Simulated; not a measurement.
# One crystal, many levels of theory: RbBrF4 (layers cut from the bulk crystal)

Wanted: a ladder of band gaps for RbBrF4 (layers cut from the bulk crystal), cheapest first.

Main program and level: unnamed code; density functionals, hybrids and G0W0, plane waves, PAW.

## Step 1: Set-up

The cell holds 12 atoms: 8 F, 2 Rb and 2 Br. Cell: a = 7.157 Å, b = 7.157 Å, c = 28.500 Å, α = 90.0°, β = 90.0°, γ = 90.0°. It derives from RbBrF4. Vacuum lies along c.

The structure was relaxed with PBE-D3(BJ). The runs that relaxed it are not among those shown. The default PAW set here is soft_2. Its files were made with PBE. The Coulomb interaction is cut off across the vacuum.

## Step 2: PBE on the 2×2×1 mesh

The cheap functional maps the bands first; the places of the edges decide which points the dearer methods must see.

This step: DFT, PBE, plane waves, PAW.

Contents of input.yaml:

```yaml
crystal:
  lattice:
    - [7.1571801264, 0.0, 0.0]
    - [0.0, 7.1571801264, 0.0]
    - [0.0, 0.0, 28.5]
  atoms:
    - { symbol: F, position: [0.9767126762, 0.2443116762, 0.45385248] }
    - { symbol: F, position: [0.7556883238, 0.7443116762, 0.45385248] }
    - { symbol: F, position: [0.2556883238, 0.5232873238, 0.45385248] }
    - { symbol: F, position: [0.4767126762, 0.0232873238, 0.45385248] }
    - { symbol: Rb, position: [0.1162005, 0.8837995, 0.5] }
    - { symbol: Rb, position: [0.6162005, 0.3837995, 0.5] }
    - { symbol: Br, position: [0.1162005, 0.3837995, 0.5] }
    - { symbol: Br, position: [0.6162005, 0.8837995, 0.5] }
    - { symbol: F, position: [0.2556883238, 0.5232873238, 0.54614752] }
    - { symbol: F, position: [0.4767126762, 0.0232873238, 0.54614752] }
    - { symbol: F, position: [0.7556883238, 0.7443116762, 0.54614752] }
    - { symbol: F, position: [0.9767126762, 0.2443116762, 0.54614752] }
  periodic: [true, true, false]
kpoints:
  mp_grid: { grid: [2, 2, 1] }
  band_path:
    path: [[0, 0, 0], [0.5, 0, 0], [0.5, 0.5, 0], [0, 0.5, 0], [0, 0, 0]]
    npoints: 10
hamiltonian:
  xc: pbe
scf:
  occupations: { method: fermi_dirac, width: 0.02 }
  n_extra_bands: 8
output:
  eigenvalues: true
  forces: true
  stress: true
  write_density: true
  write_potential: true
  elf: true
  volumetric_format: npy
```

Command:

```sh
$ dft run input.yaml --threads 4 --pin off --max-ram 17510MiB --backend cpu --events-out ev --progress --plain --runs-dir out
```

Numbers of over 12 decimals in the logs are rounded to 6 here.

What it wrote:

```text
scf.n_extra_bands = 8 over 44 filled bands (N_el = 88.0): the run solves 52 bands
Engine: dft, aarch64-unknown-linux-gnu
Pseudopotentials: kind: paw
Pseudopotential: F, paw, valence charge 7, recommended cutoff 420 eV (normal), F.paw
Pseudopotential: Rb, paw, valence charge 9, recommended cutoff 420 eV (normal), Rb.paw
Pseudopotential: Br, paw, valence charge 7, recommended cutoff 420 eV (normal), Br.paw
Functional definition: PBE
  parameter kappa = 0.804
  parameter beta = 0.066725
  exchange = pbe_x(kappa = kappa, mu = beta*pi^2/3)
  correlation = pbe_c(beta = beta)
Crystal: 12 atoms, lattice volume = 1459.919 Å³
Basis set: ecut = 420 eV, 28459 PW (Γ), exchange–correlation on 96×96×384 points (8 copies of the dense FFT grid, shifted against one another)
Bands: 52, of which v1, the nominal top of the filled ones, is band 44 counted from 1 (43 counted from 0)
Symmetry: 16 space group operations
Space group: P4/mbm (ITA 127), of the structure as read, at distance tolerance 1.1e-4 Å
k-points: 3 of 4
Non-local potential: F, projectors of the file, l = 0: 2, l = 1: 2, l = 2: 1
Non-local potential: Rb, projectors of the file, l = 0: 3, l = 1: 2, l = 2: 2
Non-local potential: Br, projectors of the file, l = 0: 2, l = 1: 2, l = 2: 2
PAW form: soft (Blöchl's): semilocal exchange-correlation on the pseudo side does not see the compensation charge
PAW one-centre angular grid: F, 110 points (default); XC on 64 Gauss nodes
PAW one-centre angular grid: Rb, 110 points (default); XC on 64 Gauss nodes
PAW one-centre angular grid: Br, 110 points (default); XC on 64 Gauss nodes
Initial density: superposition of atomic densities (neutral atoms: chi_scale 0, normalization atom), corrected by the library's trained network
Initial wavefunctions: pseudopotential atomic-orbital guess
Functional: x = pbe(κ = 0.804, μ = 0.219515), c = pbe(β = 0.066725)
SCF iter   1: F=—  HF=-18564.832193 eV  |F-HF|=—  |Δ(HF+E_count)|=         —  Δρ=7.04e-4  dr2=9.56e-3  ethr=1.77e-3  ⟨swp⟩=15.0  Hψ=888  notcnv=0
preconditioner: auto → Resta (q_TF=auto, 1.708 Å⁻¹)  ε∞=1.6  [insulator: Δε(μ)=3.550 eV  Ē_g=10.170 eV  σ=0.020 eV  W_gap=1.00  n_scr=110 (ndim 8)  ℏωp=8.0 eV  f_vac=0.820  D(μ)=0.00/eV (n_scr^D=0)  ε∞_Penn≈1.6  vacuum switching on, ρ_ref=7.5e-3 e/Å³]
SCF iter   2: F=—  HF=-18564.835527 eV  |F-HF|=—  |Δ(HF+E_count)|=   3.33e-3  Δρ=4.86e-4  dr2=2.58e-3  ethr=1.09e-5  ⟨swp⟩=3.3  Hψ=410  notcnv=0  defer=12
SCF iter   3: F=—  HF=-18564.836404 eV  |F-HF|=—  |Δ(HF+E_count)|=   8.76e-4  Δρ=1.88e-4  dr2=7.48e-4  ethr=2.94e-6  ⟨swp⟩=3.0  Hψ=320  notcnv=0  defer=12
SCF iter   4: F=—  HF=-18564.837658 eV  |F-HF|=—  |Δ(HF+E_count)|=   1.25e-3  Δρ=3.15e-5  dr2=1.39e-5  ethr=8.50e-7  ⟨swp⟩=2.7  Hψ=275  notcnv=0  defer=12
SCF iter   5: F=—  HF=-18564.838575 eV  |F-HF|=—  |Δ(HF+E_count)|=   9.17e-4  Δρ=1.19e-5  dr2=1.22e-6  ethr=1.58e-8  ⟨swp⟩=2.3  Hψ=296  notcnv=0  defer=12
SCF iter   6: F=-18564.838585 eV  HF=-18564.838585 eV  |F-HF|=1.02e-7  |Δ(HF+E_count)|=   1.01e-5  Δρ=2.60e-6  dr2=5.16e-8  ethr=1.14e-10  ⟨swp⟩=25.0  Hψ=1809  notcnv=0
SCF 1 converged in 6 iterations: F = -18564.838585 eV  dr2 = 5.16e-8
[...]
NSCF: frozen V_eff on 41 k-points
WARN: The output density's exchange-correlation potential varies sharply where the density is thin. Do not read a vacuum level from v_tot or v_xc, or from such a field of the output density. On a cell that repeats whose density bears no net charge and no dipole along the vacuum's axis use v_es (v_loc + v_h of the components); under efield.dipole_correction with no amplitude use v_es + v_field, which holds any externa [...]
SCF converged after 6 iterations
Free energy (F): -18564.838585 eV
Harris-Foulkes:  -18564.838585 eV  (|F-HF|=1.02e-7)
Internal energy: -18564.838585 eV  (E = F + TS)
E sigma→0 (E₀):  -18564.838585 eV
Fermi energy:    -6.288610 eV
--- Per-component energies (eV) ---
  E_band       = -1439.535270
  E_kinetic    = 2283.851906
  E_local      = -86857.573901  (includes V_loc(G=0)·N_el)
  E_nonlocal   = 1073.669652
  E_hartree    = 41985.781764
  E_xc         = -1419.035540
  E_vxc        = -1288.068927  (∫ρ·V_xc dr)
  E_paw        = -11332.237490  (= ΣΔE_a)
  E_vpaw       = -623.010636  (= ΣTr[D̂ρ^β])
  E_aug_tail   = 0.016284  (compensation charges beyond the density's cutoff)
  E_ewald      = 35700.688740
  E_smearing   = -0.000000  (= −TS)
  E_closure    = -0.000000  (closes the sum)
  Σ components = -18564.838585   (vs F -18564.838585, Δ=0.00e0)
--- Forces (eV/Å), atoms counted from 1 ---
  atom   1  F      0.00574008     0.00574008    -0.00345512
  atom   2  F     -0.00574008     0.00574008    -0.00345512
  atom   3  F     -0.00574008    -0.00574008    -0.00345512
  atom   4  F      0.00574008    -0.00574008    -0.00345512
  atom   5  Rb     0.00000000    -0.00000000     0.00000000
  atom   6  Rb     0.00000000    -0.00000000     0.00000000
  atom   7  Br    -0.00000000     0.00000000     0.00000000
  atom   8  Br    -0.00000000     0.00000000     0.00000000
  atom   9  F     -0.00574008    -0.00574008     0.00345512
  atom  10  F      0.00574008    -0.00574008     0.00345512
  atom  11  F     -0.00574008     0.00574008     0.00345512
  atom  12  F      0.00574008     0.00574008     0.00345512
  max |Σ_I F_I| component: 2.60e-18 eV/Å
--- 2D stress c σ (N/m, compression-positive) ---
        0.208937       0.000000       0.000000
        0.000000       0.208937       0.000000
        0.000000       0.000000       0.000000
  P = ½ c Tr σ = 0.2089 N/m
--- Band table (eV) ---
  k-point 0: bands = [... 40 lower, -9.3378, -9.2133, -8.0800, -8.0800, -4.5254, -4.1707, -3.8888, -3.8888, ... 4 higher]
  k-point 1: bands = [... 40 lower, -9.2594, -9.2594, -8.0977, -8.0977, -4.3611, -4.3611, -3.9438, -3.9438, ... 4 higher]
  k-point 2: bands = [... 40 lower, -9.2584, -9.2584, -8.1096, -8.1096, -4.3741, -4.3741, -3.9832, -3.9832, ... 4 higher]
  ° read free of the cell's end (the report's vacuum.weakly_bound_levels)
```

Elapsed: 26 s, on 4 threads of Arm Neoverse V1, shared host; peak memory 2.7 GiB; 100 s of CPU time.

The column dr2 measures how far the density is from self-consistency, as an energy; F and HF (Harris–Foulkes) agree once it is small.

Numbers from this step:

* filled bands: 44
* gap: 3.555 eV
* valence top at: Γ
* conduction bottom at: Γ
* least direct gap: 3.555 eV
* cell height: 28.50 Å
* thickness between outer atoms: 2.630 Å
* ionisation potential (top face): 8.080 eV
* electron affinity (top face): 4.525 eV

The gap is direct, at Γ.

## Step 3: PBE+SOC on the 2×2×1 mesh

Spin-orbit coupling can split or shift the edges; a non-collinear run measures by how much.

This step: DFT, PBE with spin-orbit coupling, plane waves, PAW.

Edit input.yaml of step 2 so:

```diff
@@ -22,4 +22,4 @@
   band_path:
-    path: [[0, 0, 0], [0.5, 0, 0], [0.5, 0.5, 0], [0, 0.5, 0], [0, 0, 0]]
-    npoints: 10
+    path: [[0.0, 0.0, 0.0], [0.5, 0.0, 0.0], [0.5, 0.5, 0.0], [0.0, 0.5, 0.0]]
+    npoints: 1
 hamiltonian:
@@ -27,4 +27,7 @@
 scf:
-  occupations: { method: fermi_dirac, width: 0.02 }
-  n_extra_bands: 8
+  occupations: { method: fixed }
+  n_extra_bands: 16
+magnetization:
+  noncollinear: true
+  spin_orbit: true
 output:
@@ -33,5 +36 @@
   stress: true
-  write_density: true
-  write_potential: true
-  elf: true
-  volumetric_format: npy
```

What it wrote:

```text
[...]
non-collinear run that drives no moment, with spin-orbit: no starting moment large enough to seed its density (crystal.atoms[].spin), no starting occupations that ask for one, no magnetisation constraint and no magnetic field, so the semilocal B_xc is pinned to zero
Crystal: 12 atoms, lattice volume = 1459.919 Å³
Basis set: ecut = 420 eV, 28459 PW (Γ), exchange–correlation on 96×96×384 points (8 copies of the dense FFT grid, shifted against one another)
Bands: 104, of which v1, the nominal top of the filled ones, is band 88 counted from 1 (87 counted from 0)
Symmetry: 16 space group operations + 16 with time reversal
[...]
k-points: 3 of 4
Projection manifold: j_resolved (fully-relativistic pseudo-atomic orbitals)
[...]
atom   7  Br    -0.00000000    -0.00000000     0.00000000
  atom   8  Br    -0.00000000    -0.00000000     0.00000000
  atom   9  F      0.00027657     0.00027657     0.00992045
  atom  10  F     -0.00027657     0.00027657     0.00992045
  atom  11  F      0.00027657    -0.00027657     0.00992045
  atom  12  F     -0.00027657    -0.00027657     0.00992045
  max |Σ_I F_I| component: 1.73e-18 eV/Å
--- 2D stress c σ (N/m, compression-positive) ---
        0.224432       0.000000       0.000000
        0.000000       0.224432       0.000000
        0.000000       0.000000       0.000000
  P = ½ c Tr σ = 0.2244 N/m
--- Band table (eV) ---
  k-point 0: bands = [... 84 lower, -8.0893, -8.0893, -8.0854, -8.0854, -4.5485, -4.5485, -4.2198, -4.2198, ... 12 higher]
  k-point 1: bands = [... 84 lower, -8.1051, -8.1051, -8.1051, -8.1051, -4.3956, -4.3956, -4.3956, -4.3956, ... 12 higher]
  k-point 2: bands = [... 84 lower, -8.1169, -8.1169, -8.1169, -8.1169, -4.4101, -4.4101, -4.4101, -4.4101, ... 12 higher]
  ° read free of the cell's end (the report's vacuum.weakly_bound_levels)
[key lines of the parts left out:]
SCF converged after 8 iterations
Magnetization: |M| = 0.0000 μB,  M = (+0.0000, +0.0000, +0.0000) μB
Free energy (F): -18566.618533 eV
Fermi energy:    -8.085379 eV
```

Elapsed: 91 s, on 4 threads; peak memory 5.9 GiB; 6 min of CPU time.

This step gave:

```
gap                             : 3.537 eV
valence top at                  : Γ
conduction bottom at            : Γ
least direct gap                : 3.537 eV
cell height                     : 28.50 Å
thickness between outer atoms   : 2.630 Å
ionisation potential (top face) : 8.085 eV
electron affinity (top face)    : 4.548 eV
```

The gap stands −0.02 eV against PBE.

## Step 4: HSE06 on the 2×2×1 mesh

HSE06 mixes in a quarter of exact exchange at short range. Exchange couples all pairs of k points, which makes a full band path dear, so levels are read on the mesh and at chosen points.

This step: DFT, HSE06, plane waves, PAW.

Edit input.yaml of step 3 so:

```diff
@@ -25,12 +25,7 @@
 hamiltonian:
-  xc: pbe
+  xc: hse06
 scf:
   occupations: { method: fixed }
-  n_extra_bands: 16
-magnetization:
-  noncollinear: true
-  spin_orbit: true
+  n_extra_bands: 8
 output:
   eigenvalues: true
-  forces: true
-  stress: true
```

What it wrote:

```text
[...]
davidson cushion auto → on  (no smearing: the cushion is to keep the highest requested band from converging to the state above it; pin scf.eigensolver.cushion to override)
Crystal: 12 atoms, lattice volume = 1459.919 Å³
Basis set: ecut = 420 eV, 28459 PW (Γ)
Bands: 52, of which v1, the nominal top of the filled ones, is band 44 counted from 1 (43 counted from 0)
Symmetry: 16 space group operations
[...]
k-points: 3 of 4
[...]
E sigma→0 (E₀):  -18569.910241 eV
Fermi energy:    -9.514815 eV
[...]
--- Band table (eV) ---
  k-point 0: bands = [... 40 lower, -10.3561, -10.2260, -9.5148, -9.5148, -4.1604, -3.7553, -3.4585, -3.4585, ... 4 higher]
  k-point 1: bands = [... 40 lower, -10.2793, -10.2793, -9.5293, -9.5293, -3.9729, -3.9729, -3.5239, -3.5239, ... 4 higher]
  k-point 2: bands = [... 40 lower, -10.2759, -10.2759, -9.5404, -9.5404, -3.9855, -3.9855, -3.5692, -3.5692, ... 4 higher]
  the weakly bound empty levels are not read free of the cell's end (exact_exchange)
[key lines of the parts left out:]
Free energy (F): -18569.910241 eV
```

Elapsed: 8.1 min, on 4 threads; peak memory 3.6 GiB.

This step gave:

```
gap                             : 5.354 eV
valence top at                  : Γ
conduction bottom at            : Γ
least direct gap                : 5.354 eV
ionisation potential (top face) : 9.515 eV
electron affinity (top face)    : 4.160 eV
```

The gap stands +1.80 eV against PBE.

## Step 5: G0W0@PBE, 2×2×1 mesh, 1000 empty bands, screening to 45 eV

Now the one-shot GW correction: screening in the RPA, then the self-energy of the levels asked for.

This step: G0W0 on PBE, plane waves, PAW.

Edit input.yaml of step 4 so:

```diff
@@ -21,11 +21,12 @@
   mp_grid: { grid: [2, 2, 1] }
-  band_path:
-    path: [[0.0, 0.0, 0.0], [0.5, 0.0, 0.0], [0.5, 0.5, 0.0], [0.0, 0.5, 0.0]]
-    npoints: 1
 hamiltonian:
-  xc: hse06
+  xc: pbe
 scf:
   occupations: { method: fixed }
-  n_extra_bands: 8
-output:
-  eigenvalues: true
+  convergence: { dr2_threshold: 1.0e-10 }
+gw:
+  n_empty_bands: 1000
+  ecut_chi: 45.0
+  qp_bands: [v4, c4]
+  qp_kpoints: band_edges
+  screening: { model: contour_deformation }
```

What it wrote:

```text
[...]
Crystal: 12 atoms, lattice volume = 1459.919 Å³
Basis set: ecut = 420 eV, 28459 PW (Γ)
Bands: 56, of which v1, the nominal top of the filled ones, is band 44 counted from 1 (43 counted from 0)
Symmetry: 16 space group operations
[...]
k-points: 3 of 4
[...]
2    44     -8.1095   -26.8723     3.5843   -20.8759  0.8215   -10.5968   -10.5216  root *
     2    45     -4.3740   -16.5990    -1.6516   -21.0685  0.8441    -1.5007    -1.5560  root *
     2    46     -4.3740   -16.5990    -1.6516   -21.0685  0.8441    -1.5007    -1.5560  root *
     2    47     -3.9831   -16.6038    -1.7199   -21.1536  0.8460    -1.0910    -1.1532  root *
     2    48     -3.9831   -16.6038    -1.7199   -21.1536  0.8460    -1.0910    -1.1532  root *
[key lines of the parts left out:]
SCF converged after 8 iterations
Free energy (F): -18564.838969 eV
Fermi energy:    -8.079958 eV
```

Run time: 8.8 min. Hardware: 4 threads; peak memory 14 GiB.

Numbers from this step:

```yaml
bands_summed: 1044
plane_waves_in_the_screening_matrix: 1003
g0w0_gap_on_the_mesh: 8.701 eV
k_of_the_valence_top: 0, 0, 0
k_of_the_conduction_bottom: 0, 0, 0
starting_gap_on_the_mesh: 3.555 eV
least_direct_g0w0_gap_on_the_computed_points: 8.701 eV
```

The gap on the mesh goes from 3.55 eV to 8.70 eV, a correction of +5.15 eV. Between the two edge states, bare exchange in place of the xc potential would open the gap by 10.34 eV, and correlation takes back 5.19 eV.

## Step 6: All levels together

Times are wall times on 4 threads of Arm Neoverse V1, shared host, good to a factor of about two. G0W0 rows are gaps on the mesh, lowered by the amount that the mesh misses the start's edges, a rough step that assumes the same correction there, and left as they are where G0W0 moved an edge. Each GW time includes its own self-consistent start, and the row with a band path holds that path's cost.

| level | mesh | empty bands, cutoff | gap (eV) | least direct gap (eV) | time |
| --- | --- | --- | --- | --- | --- |
| PBE | 2×2×1 | - | 3.55 | 3.55 | 26 s |
| PBE+SOC | 2×2×1 | - | 3.54 | 3.54 | 91 s |
| HSE06 | 2×2×1 | - | 5.35 | 5.35 | 8.1 min |
| G0W0@PBE | 2×2×1 | 1000, 45 eV | 8.70 | - | 8.8 min |

## Step 7: Results

```yaml
pbe: 3.55 eV
pbe_soc: 3.54 eV
hse06: 5.35 eV
g0w0_pbe: 8.70 eV (1044 bands)
how_g0w0_is_read: gap on the mesh, lowered by the amount that the mesh misses the start's edges, a rough step that assumes the same correction there
known_limits: not at the basis limit; coarse mesh for a sheet; no spin-orbit coupling
```

No functional comes within 0.25 eV of G0W0@PBE. Of the functionals, HSE06 lies nearest G0W0@PBE (−3.35 eV). Spin-orbit coupling changes the PBE gap by −0.02 eV; only rows marked SOC hold it. Bands and cutoff are finite, so the gap is not at the basis limit. The miss can reach some tenths of an eV and take either sign; the mesh is an error of its own. The mesh in the plane is coarse for a sheet; gap and any exciton binding can still move on denser ones.

[Paths, hosts, dates, memory and timing lines, banners, echoed tables and standing remarks are left out of the program output.]

[Logs are printed without paths, hosts, clocks, repeated set-up lines and the standing remarks that a program may print on its own settings, such as how far it seeks lower states.]

[Runs of the session that timed out or met a known fault of the program may be left out.]

[Cells called generated may have been cut or substituted from an entry of the Crystallography Open Database or the Materials Project.]

[Hosts, paths, dates, database ids (printed as entryN), source tags and the programs' standing remarks are cut or masked in the printed files.]
